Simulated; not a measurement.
**SiC (F-43m): Sc_Si, q = −1**

Wanted: the geometry of Sc_Si at charge −1 in SiC (F-43m), and the states that it brings. We take a cell of 54 host atoms with 1 Si taken out and 1 Sc put in.

Main program and level: unnamed code; plane-wave PAW DFT, r2SCAN; relaxation and single points of a defect supercell at fixed charge in a uniform background.

## 1. The starting structure

The cell holds 54 atoms: 26 Si, 27 C and 1 Sc. Cell: a = 9.242 Å, b = 9.242 Å, c = 9.242 Å, α = 60.0°, β = 60.0°, γ = 60.0°. It derives from SiC (space group F-43m). Nearest the centre at fractional (0.333, 0.667, 0.667): Sc35 at 0.00 Å, C30 at 1.89 Å, C34 at 1.89 Å, C36 at 1.89 Å, C18 at 1.89 Å, Si25 at 3.08 Å, Si23 at 3.08 Å, Si13 at 3.08 Å. The cell carries charge −1.

Screening for the image-charge correction: ε∞ = 7.06, ε0 = 10.43, computed on the host (DFPT, PBEsol, on the r2SCAN cell), and a cell off the functional's own equilibrium shifts the ionic part.

The cell's shortest repeat is 9.2 Å.

## 2. Relaxation, r2SCAN

Random displacements of about 0.05 Å break the site symmetry at the start, so that the relaxation can reach a distorted minimum if there is one. Forces are taken on a 2×2×2 shifted mesh. The cell holds 1 electron more than the neutral one, with a uniform background that keeps it neutral on the whole.

File qm1.relax/input.yaml:

```yaml
crystal:
  lattice:
    - [0.0, 6.53488873, 6.53488873]
    - [6.53488873, 0.0, 6.53488873]
    - [6.53488873, 6.53488873, 0.0]
  atoms:
    - { symbol: Si, position: [0.0, 0.0, 0.0] }
    - { symbol: C, position: [0.08333333, 0.08333333, 0.08333333] }
    - { symbol: Si, position: [0.0, 0.0, 0.33333333] }
    - { symbol: C, position: [0.08333333, 0.08333333, 0.41666667] }
    - { symbol: Si, position: [0.0, 0.0, 0.66666667] }
    - { symbol: C, position: [0.08333333, 0.08333333, 0.75] }
    - { symbol: Si, position: [0.0, 0.33333333, 0.0] }
    - { symbol: C, position: [0.08333333, 0.41666667, 0.08333333] }
    - { symbol: Si, position: [0.0, 0.33333333, 0.33333333] }
    - { symbol: C, position: [0.08333333, 0.41666667, 0.41666667] }
    - { symbol: Si, position: [0.0, 0.33333333, 0.66666667] }
    - { symbol: C, position: [0.08333333, 0.41666667, 0.75] }
    - { symbol: Si, position: [0.0, 0.66666667, 0.0] }
    - { symbol: C, position: [0.08333333, 0.75, 0.08333333] }
    - { symbol: Si, position: [0.0, 0.66666667, 0.33333333] }
    - { symbol: C, position: [0.08333333, 0.75, 0.41666667] }
    - { symbol: Si, position: [0.0, 0.66666667, 0.66666667] }
    - { symbol: C, position: [0.08333333, 0.75, 0.75] }
    - { symbol: Si, position: [0.33333333, 0.0, 0.0] }
    - { symbol: C, position: [0.41666667, 0.08333333, 0.08333333] }
    - { symbol: Si, position: [0.33333333, 0.0, 0.33333333] }
    - { symbol: C, position: [0.41666667, 0.08333333, 0.41666667] }
    - { symbol: Si, position: [0.33333333, 0.0, 0.66666667] }
    - { symbol: C, position: [0.41666667, 0.08333333, 0.75] }
    - { symbol: Si, position: [0.33333333, 0.33333333, 0.0] }
    - { symbol: C, position: [0.41666667, 0.41666667, 0.08333333] }
    - { symbol: Si, position: [0.33333333, 0.33333333, 0.33333333] }
    - { symbol: C, position: [0.41666667, 0.41666667, 0.41666667] }
    - { symbol: Si, position: [0.33333333, 0.33333333, 0.66666667] }
    - { symbol: C, position: [0.41666667, 0.41666667, 0.75] }
    - { symbol: Si, position: [0.33333333, 0.66666667, 0.0] }
    - { symbol: C, position: [0.41666667, 0.75, 0.08333333] }
    - { symbol: Si, position: [0.33333333, 0.66666667, 0.33333333] }
    - { symbol: C, position: [0.41666667, 0.75, 0.41666667] }
    - { symbol: Sc, position: [0.33333333, 0.66666667, 0.66666667] }
    - { symbol: C, position: [0.41666667, 0.75, 0.75] }
    - { symbol: Si, position: [0.66666667, 0.0, 0.0] }
    - { symbol: C, position: [0.75, 0.08333333, 0.08333333] }
    - { symbol: Si, position: [0.66666667, 0.0, 0.33333333] }
    - { symbol: C, position: [0.75, 0.08333333, 0.41666667] }
    - { symbol: Si, position: [0.66666667, 0.0, 0.66666667] }
    - { symbol: C, position: [0.75, 0.08333333, 0.75] }
    - { symbol: Si, position: [0.66666667, 0.33333333, 0.0] }
    - { symbol: C, position: [0.75, 0.41666667, 0.08333333] }
    - { symbol: Si, position: [0.66666667, 0.33333333, 0.33333333] }
    - { symbol: C, position: [0.75, 0.41666667, 0.41666667] }
    - { symbol: Si, position: [0.66666667, 0.33333333, 0.66666667] }
    - { symbol: C, position: [0.75, 0.41666667, 0.75] }
    - { symbol: Si, position: [0.66666667, 0.66666667, 0.0] }
    - { symbol: C, position: [0.75, 0.75, 0.08333333] }
    - { symbol: Si, position: [0.66666667, 0.66666667, 0.33333333] }
    - { symbol: C, position: [0.75, 0.75, 0.41666667] }
    - { symbol: Si, position: [0.66666667, 0.66666667, 0.66666667] }
    - { symbol: C, position: [0.75, 0.75, 0.75] }
  host:
    repeats: [3, 3, 3]
    atoms:
      - { symbol: Si, position: [0.0, 0.0, 0.0] }
      - { symbol: C, position: [0.25, 0.25, 0.25] }
total_charge: -1
basis:
  ecutwfc: 500
  xc_grid: 2
hamiltonian:
  xc: r2scan
  pseudopotentials: { kind: paw, paw: { folder: soft_1 } }
kpoints:
  mp_grid: { grid: [2, 2, 2], shift: [0.5, 0.5, 0.5] }
scf:
  occupations: { method: fixed }
  max_iter: 80
output:
  forces: true
  charged_corrections:
    epsilon: 7.06
    static_epsilon: 10.43
    defect_position: [0.333333, 0.666667, 0.666667]
relax:
  f_tol: 0.02
  max_steps: 80
  random_displacement: { amplitude: 0.05, seed: 1457 }
checkpoint:
  write: "../qm1.relax.run"
  compress: false
  write_wavefunctions: true
  write_every: 100000
```

Run with:

```sh
dft run input.yaml --threads 4 --pin off --max-ram 7536MiB --backend cpu --events-out ev --progress --plain --runs-dir out
```

Numbers of over 12 decimals in the logs are rounded to 6 here.

Log:

```text
[... repeated set-up lines and file paths are left out, and long positions are rounded to six places ...]
Engine: dft, aarch64-unknown-linux-gnu
Pseudopotentials: kind: paw
Pseudopotential: Si, paw, valence charge 4, recommended cutoff 500 eV (meta_gga), soft_1/Si.paw
Pseudopotential: C, paw, valence charge 4, recommended cutoff 500 eV (meta_gga), soft_1/C.paw
Pseudopotential: Sc, paw, valence charge 11, recommended cutoff 500 eV (meta_gga), soft_1/Sc.paw
Functional definition: r2SCAN
  parameter k0 = 0.174
  parameter k1 = 0.065
  parameter a1 = 4.9479
  exchange = r2scan_x(k0 = k0, k1 = k1, a1 = a1)
  correlation = r2scan_c
Crystal: 54 atoms, lattice volume = 558.142 Å³
Basis set: ecut = 500 eV, 14163 PW (Γ), exchange–correlation on 144×144×144 points (8 copies of the dense FFT grid, shifted against one another)
Bands: 166, of which v1, the nominal top of the filled ones, is band 112 counted from 1 (111 counted from 0)
Symmetry: 1 space group operations
k-points: 4 of 8 (time reversal used)
Non-local potential: Si, projectors of the file, l = 0: 2, l = 1: 2, l = 2: 1
Non-local potential: C, projectors of the file, l = 0: 2, l = 1: 2, l = 2: 1
Non-local potential: Sc, projectors of the file, l = 0: 3, l = 1: 2, l = 2: 3, l = 3: 1
PAW form: soft (Blöchl's): semilocal exchange-correlation on the pseudo side does not see the compensation charge
PAW frozen core: Si, regenerated for the run's functional (the file was generated under x = pbe(κ = 0.804, μ = 0.219515), c = pbe(β = 0.066725))
PAW frozen core: C, regenerated for the run's functional (the file was generated under x = pbe(κ = 0.804, μ = 0.219515), c = pbe(β = 0.066725))
PAW frozen core: Sc, regenerated for the run's functional (the file was generated under x = pbe(κ = 0.804, μ = 0.219515), c = pbe(β = 0.066725))
PAW one-centre angular grid: Si, 302 points (default); XC on 160 Gauss nodes
PAW one-centre angular grid: C, 302 points (default); XC on 219 of its mesh's 2255 points in the sphere
PAW one-centre angular grid: Sc, 590 points (default); XC on 224 Gauss nodes
Initial density: superposition of atomic densities (chi_scale 0.1, normalization cell, long waves kept (reshape's long-wave potential 0.13 eV rms))
Initial wavefunctions: pseudopotential atomic-orbital guess
Functional: x = r2scan, c = r2scan; τ floored in thin density (d = 2e-4 eV/Å³)
SCF iter   1: F=—  HF=-25584.627710 eV  |F-HF|=—  |Δ(HF+E_count)|=         —  Δρ=1.35e-1  dr2=1.41e2  dr2_τ=1.45e1  ethr=3.10e-3  ⟨swp⟩=5.0  Hψ=2321  notcnv=0  defer=208
preconditioner: auto → Resta (q_TF=auto, 2.343 Å⁻¹)  ε∞=4.0  [insulator: Δε(μ)=3.086 eV  Ē_g=13.237 eV  n_scr=112 (ndim 8)  ℏωp=23.1 eV  f_vac=0.000  ε∞_Penn≈4.0]
SCF iter   2: F=—  HF=-25549.831063 eV  |F-HF|=—  |Δ(HF+E_count)|=    3.48e1  Δρ=5.08e-2  dr2=1.51e1  dr2_τ=1.39e0  ethr=3.10e-3  ⟨swp⟩=3.8  Hψ=1491  notcnv=0  defer=205
SCF iter   3: F=—  HF=-25550.150806 eV  |F-HF|=—  |Δ(HF+E_count)|=   3.20e-1  Δρ=1.89e-2  dr2=1.31e0  dr2_τ=4.10e-2  ethr=3.10e-3  ⟨swp⟩=3.0  Hψ=964  notcnv=0  defer=203
SCF iter   4: F=—  HF=-25550.415078 eV  |F-HF|=—  |Δ(HF+E_count)|=   2.64e-1  Δρ=2.38e-3  dr2=3.31e-2  dr2_τ=4.95e-3  ethr=5.83e-4  ⟨swp⟩=3.0  Hψ=1140  notcnv=0  defer=204
SCF iter   5: F=—  HF=-25550.413102 eV  |F-HF|=—  |Δ(HF+E_count)|=   1.98e-3  Δρ=7.35e-4  dr2=2.36e-3  dr2_τ=3.52e-4  ethr=1.48e-5  ⟨swp⟩=3.0  Hψ=935  notcnv=0  defer=208
SCF iter   6: F=—  HF=-25550.413570 eV  |F-HF|=—  |Δ(HF+E_count)|=   4.68e-4  Δρ=1.84e-4  dr2=1.71e-4  dr2_τ=1.23e-5  ethr=1.05e-6  ⟨swp⟩=2.0  Hψ=820  notcnv=0  defer=208
SCF iter   7: F=—  HF=-25550.413643 eV  |F-HF|=—  |Δ(HF+E_count)|=   7.33e-5  Δρ=5.03e-5  dr2=1.33e-5  dr2_τ=9.59e-7  ethr=7.63e-8  ⟨swp⟩=2.0  Hψ=904  notcnv=0  defer=208
SCF iter   8: F=-25550.413645 eV  HF=-25550.413645 eV  |F-HF|=6.50e-7  |Δ(HF+E_count)|=   2.48e-6  Δρ=1.44e-5  dr2=1.44e-6  dr2_τ=1.03e-7  ethr=4.46e-9  ⟨swp⟩=5.0  Hψ=1910  notcnv=0
SCF 1 converged in 8 iterations: F = -25550.413645 eV  dr2 = 1.44e-6
  greatest PAW one-centre occupation: 0.998 electrons in one spin orbital (limit 2), on the Sc atom at site 34 (counted from 0), in its partial waves of l = 0
relax step   1: F+E_penalty+E_count = -25550.41364465 eV  Δ(F+E_penalty+E_count) = +0.000e0 eV  max|allowed force component| = 5.649e0 eV/Å  Δτ_max = 0.0000 Å  (8 SCF iters, dr2 threshold 1.00e-5 eV, accepted)
[... the SCF cycles and remarks between the steps are left out from here to the last step ...]
relax step   2: F+E_penalty+E_count = -25553.75147355 eV  Δ(F+E_penalty+E_count) = -3.338e0 eV  max|allowed force component| = 1.990e0 eV/Å  Δτ_max = 0.1434 Å  (6 SCF iters, dr2 threshold 1.00e-4 eV, accepted)
relax step   3: F+E_penalty+E_count = -25554.55557965 eV  Δ(F+E_penalty+E_count) = -8.041e-1 eV  max|allowed force component| = 1.813e-1 eV/Å  Δτ_max = 0.0954 Å  (6 SCF iters, dr2 threshold 1.00e-4 eV, accepted)
relax step   4: F+E_penalty+E_count = -25554.56452646 eV  Δ(F+E_penalty+E_count) = -8.947e-3 eV  max|allowed force component| = 8.977e-3 eV/Å  Δτ_max = 0.0070 Å  (5 SCF iters, dr2 threshold 2.05e-6 eV, accepted)
iter 1 solved again at ethr=1.68e-10 eV; its pass at ethr=3.10e-3 eV (dr2=3.77e-7 eV) is discarded
SCF iter   1: F=—  HF=-25554.564526 eV  |F-HF|=—  |Δ(HF+E_count)|=         —  Δρ=8.23e-6  dr2=3.78e-7  dr2_τ=5.52e-8  ethr=1.68e-10  ⟨swp⟩=1.0  Hψ=1564  notcnv=0  defer=204
SCF iter   2: F=-25554.564527 eV  HF=-25554.564527 eV  |F-HF|=4.65e-8  |Δ(HF+E_count)|=   3.76e-8  Δρ=4.21e-6  dr2=8.42e-8  dr2_τ=4.42e-9  ethr=4.46e-11  ⟨swp⟩=3.0  Hψ=2207  notcnv=0
SCF 5 converged in 2 iterations: F = -25554.564527 eV  dr2 = 8.42e-8
relax step   5: F+E_penalty+E_count = -25554.56452657 eV  Δ(F+E_penalty+E_count) = -1.128e-7 eV  max|allowed force component| = 8.997e-3 eV/Å  Δτ_max = 0.0000 Å  (2 SCF iters, accepted)
NSCF: frozen V_eff on 4 k-points
the band table was solved once a step of the walk had ended and its energy, with any forces and stress, was formed, with the checks that follow a solve (3856 applications of the Hamiltonian). They found nothing against the state; [...]
iter 1 solved again at ethr=3.75e-11 eV; its pass at ethr=3.10e-3 eV (dr2=8.40e-8 eV) is discarded
SCF iter   1: F=—  HF=-25554.564527 eV  |F-HF|=—  |Δ(HF+E_count)|=         —  Δρ=4.21e-6  dr2=8.41e-8  dr2_τ=4.43e-9  ethr=3.75e-11  ⟨swp⟩=1.0  Hψ=1844  notcnv=0
SCF iter   2: F=-25554.564527 eV  HF=-25554.564527 eV  |F-HF|=2.06e-8  |Δ(HF+E_count)|=   3.41e-8  Δρ=2.66e-6  dr2=3.42e-8  dr2_τ=7.28e-10  ethr=3.75e-11  ⟨swp⟩=3.0  Hψ=1540  notcnv=0
SCF 6 converged in 2 iterations: F = -25554.564527 eV  dr2 = 3.42e-8
NSCF: frozen V_eff on 4 k-points
the band table was solved once a step of the walk had ended and its energy, with any forces and stress, was formed, with the checks that follow a solve (2482 applications of the Hamiltonian). They found nothing against the state; [...]
SCF converged after 2 iterations
Free energy (F): -25554.564527 eV
Harris-Foulkes:  -25554.564527 eV  (|F-HF|=2.06e-8)
Internal energy: -25554.564527 eV  (E = F + TS)
E sigma→0 (E₀):  -25554.564527 eV
Fermi energy:    9.767546 eV
--- Per-component energies (eV) ---
  E_band       = 562.139068
  E_kinetic    = 3816.708912
  E_local      = -3572.277288  (includes V_loc(G=0)·N_el)
  E_nonlocal   = 1314.238863
  E_hartree    = 1275.877889
  E_xc         = -2784.970367
  E_vxc        = -3268.711179  (∫ρ·V_xc dr)
  E_paw        = -17221.479624  (= ΣΔE_a)
  E_vpaw       = -434.172356  (= ΣTr[D̂ρ^β])
  E_aug_tail   = 0.000400  (compensation charges beyond the density's cutoff)
  E_vtau       = 154.595936  (kinetic-family band-sum trace: ∫τ·v_τ [+ j·A + Jᵃ·Aᵃ] dr)
  E_ewald      = -8379.768665
  E_core_change = -2.894647  (= ΣΔE_core)
  E_smearing   = -0.000000  (= −TS)
  E_closure    = -0.000000  (closes the sum)
  E_deformation_potential = -18.364788  (in the stress; not in F)
  Σ components = -25554.564527   (vs F -25554.564527, Δ=0.00e0)
--- Forces (eV/Å), atoms counted from 1 ---
  atom   1  Si    -0.00094256    -0.00142985    -0.00011092
  atom   2  C      0.00045649     0.00010721    -0.00101817
  [... 2 atoms left out ...]
  atom   5  Si     0.00154636    -0.00314534    -0.00069864
  [... 7 atoms left out ...]
  atom  13  Si    -0.00040974    -0.00289204    -0.00146365
  [... 4 atoms left out ...]
  atom  18  C      0.00534402     0.00153604     0.00004708
  [... 4 atoms left out ...]
  atom  23  Si    -0.00163526     0.00220354    -0.00162592
  [... 6 atoms left out ...]
  atom  30  C     -0.00057715     0.00710995    -0.00180941
  atom  31  Si    -0.00230812    -0.00475094     0.00585870
  [... 2 atoms left out ...]
  atom  34  C     -0.00004683     0.00222247     0.00542133
  atom  35  Sc    -0.00315472    -0.00273761    -0.00114577
  atom  36  C      0.00455157     0.00899978     0.00444141
  [... 16 atoms left out ...]
  atom  53  Si     0.00440434    -0.00315947    -0.00345479
  [... 1 atom left out ...]
  max |Σ_I F_I| component: 1.61e-3 eV/Å
--- Charged-cell corrections in eV (Makov–Payne, q = -1.000 e, ε = 10.430) ---
  F (periodic)     = -25554.564527  (uncorrected; the corrections below are reported, never added to it)
  E_corr1          = +0.242156  (monopole, q²α_M/2εL)
  F Makov-Payne    = -25554.322370  (F + E_corr1; no measured alignment; for a localised charge, not one spread in a band: unchecked)
  no potential alignment in this run, which stands beside a crystal: run the host's input off dft write-host-input, and read the two finished runs by dft place-levels (neither reads a slab, a wire or a sheet, whose cell leaves a vacuum)
--- Band table (eV) ---
  k-point 0: bands = ["-39.1226", "-17.0092", "-17.0089", "-17.0088", [... 158 left out ...] "18.0286", "18.1957", "18.1958", "18.4494"]
  k-point 1: bands = ["-39.1226", "-17.0092", "-17.0089", "-17.0088", [... 158 left out ...] "18.1331", "18.1363", "18.1811", "18.2236"]
  [... further k-points left out ...]
--- Relaxed structure (5 steps of the walk, 5 accepted, 0 SCFs on fresh bases) ---
  F+E_penalty+E_count = -25554.56452657 eV   max|allowed force component| = 8.997e-3 eV/Å
  atoms:
    - { symbol: Si, position: [-0.000329, -0.000617, 0.000393] }
    - { symbol: C, position: [0.082727, 0.083068, 0.084077] }
    [... 2 atoms left out ...]
    - { symbol: Si, position: [-0.003189, -0.000828, 0.668960] }
    [... 7 atoms left out ...]
    - { symbol: Si, position: [-0.003222, 0.667932, 0.000228] }
    [... 4 atoms left out ...]
    - { symbol: C, position: [0.057200, 0.758236, 0.759275] }
    [... 4 atoms left out ...]
    - { symbol: Si, position: [0.334241, -0.000787, 0.668996] }
    [... 6 atoms left out ...]
    - { symbol: C, position: [0.424517, 0.390933, 0.759274] }
    - { symbol: Si, position: [0.334231, 0.667972, 0.000231] }
    [... 2 atoms left out ...]
    - { symbol: C, position: [0.424483, 0.758267, 0.391951] }
    - { symbol: Sc, position: [0.332715, 0.666442, 0.667478] }
    - { symbol: C, position: [0.424540, 0.758314, 0.759305] }
    [... 16 atoms left out ...]
    - { symbol: Si, position: [0.665467, 0.667985, 0.669000] }
    [... 1 atom left out ...]
```

It took 1.8 min on 4 threads of Arm Neoverse V2, shared host; peak memory 2.8 GiB.

Relaxation path:

```tsv
step	energy less that of the first step (eV)	largest force component (eV/Å)
1	0.0000	5.6494
2	-3.3378	1.9895
3	-4.1419	0.1813
4	-4.1509	0.0090
5	-4.1509	0.0090
```

The atoms that moved most (Å, from the sites as typed, ahead of the random displacement, the mean shift of all atoms taken out):

```tsv
atom	dx	dy	dz	length
C36	0.112	0.112	0.112	0.193
C34	-0.111	-0.111	0.111	0.192
C30	-0.111	0.111	-0.111	0.192
C18	0.111	-0.111	-0.111	0.192
Si53	0.020	0.007	0.007	0.023
Si23	0.007	0.020	0.007	0.023
Si31	0.007	0.007	0.020	0.022
Si47	-0.007	0.007	-0.020	0.022
```

The largest force component ends at 0.0090 eV/Å, within the tolerance of 0.02 eV/Å. The energy fell by 4.15 eV, counted from the randomly displaced start.

Neighbours of Sc35 at the end:

```tsv
atom	distance (Å)
C30	2.079
C18	2.079
C36	2.079
C34	2.079
Si31	3.089
Si53	3.089
Si23	3.090
Si5	3.090
Si51	3.090
Si25	3.090
Si13	3.090
Si47	3.090
Si21	3.090
Si29	3.090
Si17	3.090
Si33	3.091
```

[end of part 1 of 2]

[Logs are printed without paths, hosts, clocks, repeated set-up lines and the standing remarks that a program may print on its own settings, such as how far it seeks lower states.]

[Hosts, paths, dates, database ids (printed as entryN), source tags and the programs' standing remarks are cut or masked in the printed files.]

[A defect's name tells the site on which it was built; relaxed atoms can leave that site.]

[For some hosts the program warned that the k-mesh of the response run may be too coarse for force constants and the static dielectric constant; such warnings are not shown here.]
